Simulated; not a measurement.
System: Cs2CuF4, space group I4/mmm.

The structure is tetragonal, space group I4/mmm (No. 139). Conventional cell: a = 4.319 Å, b = 4.319 Å, c = 14.126 Å, α = 90.00°, β = 90.00°, γ = 90.00°. Nearest to Cs lie 9 F at 2.98 to 3.11 Å. Cu has 6 F at 1.89 to 2.16 Å nearest. F has 1 Cu at 1.89 Å and 5 Cs at 3.06 to 3.11 Å nearest. F has 2 Cu at 2.16 Å and 4 Cs at 2.98 Å nearest. Nearest to F lie 2 Cu at 2.16 Å and 4 Cs at 2.98 Å. Farther neighbours and most contacts between anions are not listed.

```cif
data_structure
_symmetry_space_group_name_H-M 'P 1'
_symmetry_Int_Tables_number 1
_cell_length_a 7.6953
_cell_length_b 15.3907
_cell_length_c 7.6953
_cell_angle_alpha 147.402
_cell_angle_beta 147.402
_cell_angle_gamma 46.769
_cell_volume 263.56
loop_
_atom_site_label
_atom_site_type_symbol
_atom_site_fract_x
_atom_site_fract_y
_atom_site_fract_z
_atom_site_occupancy
Cs1 Cs 0.35436 0.17718 0.00000 1
Cs2 Cs 0.35436 0.67718 0.00000 1
Cs3 Cs 0.64564 0.32282 0.00000 1
Cs4 Cs 0.64564 0.82282 0.00000 1
Cu5 Cu 0.00000 0.00000 0.00000 1
Cu6 Cu 0.00000 0.50000 0.00000 1
F7 F 0.13391 0.06695 0.00000 1
F8 F 0.13391 0.56695 0.00000 1
F9 F 0.86609 0.43305 0.00000 1
F10 F 0.86609 0.93305 0.00000 1
F11 F 0.50000 0.00000 0.50000 1
F12 F 0.50000 0.50000 0.50000 1
F13 F 0.00000 0.25000 0.50000 1
F14 F 0.00000 0.75000 0.50000 1
```

Level of theory: PBEsol with U = 6 eV on Cu d; plane-wave spin-polarised DFT, collinear, default PAW files, self-consistent single point. Run with cutoff 420 eV, 10×5×10 k-mesh, Fermi-Dirac occupations, smearing width 0.1 eV, search for lower states off, initial order antiferro q=(0,1/2,0) +-, supercell matrix ([1, 0, 0], [0, 2, 0], [0, 0, 1]), start orbitals matrices of the lowest run so far, PAW set soft 2, starting moments on Cu, summing to 0 μB. Functional: PBEsol with U = 6 eV on Cu d. The cell is a computed entry of a database, at its computed volume; whether it is the phase that this substance takes at low temperature was not checked, so the results belong to this structure alone. The program's own search for lower states was off in the run that this rests on.

Q: What does the calculation give for the site moment?

Opposed moments of equal size cancel, so the cell has no net moment. Symmetry leaves 5 kinds of site among the 14 atoms, and equivalent atoms carry values of equal size. Of the site moment by atom, the largest in size is 0.760 μB, on Cu5.

Site moment by atom:

```csv
atom,site moment (μB)
Cs1,0.001
Cs2,-0.001
Cs3,-0.001
Cs4,0.001
Cu5,0.760
Cu6,-0.760
F7,0.054
F8,-0.054
F9,-0.054
F10,0.054
F11,0.037
F12,-0.037
F13,0.000
F14,0.000
```

Cost of the run (SCF, PBEsol+U, spin-polarised, Cs2CuF4, 14 atoms, k-mesh 10×5×10, cutoff 420 eV): 1.9 min of wall time on 4 threads of Arm Neoverse V1, shared host.

[Logs and program files are shortened in this print: banners, set-up blocks, solver, clock and traceback lines can be left out without a mark of their own.]

[Logs are printed without paths, hosts, clocks, repeated set-up lines and the standing remarks that a program may print on its own settings, such as how far it seeks lower states.]

[Hosts, paths, dates, database ids (printed as entryN), source tags and the programs' standing remarks are cut or masked in the printed files.]

[Where a cell is said to come from a database of computed structures, the database is the Materials Project.]
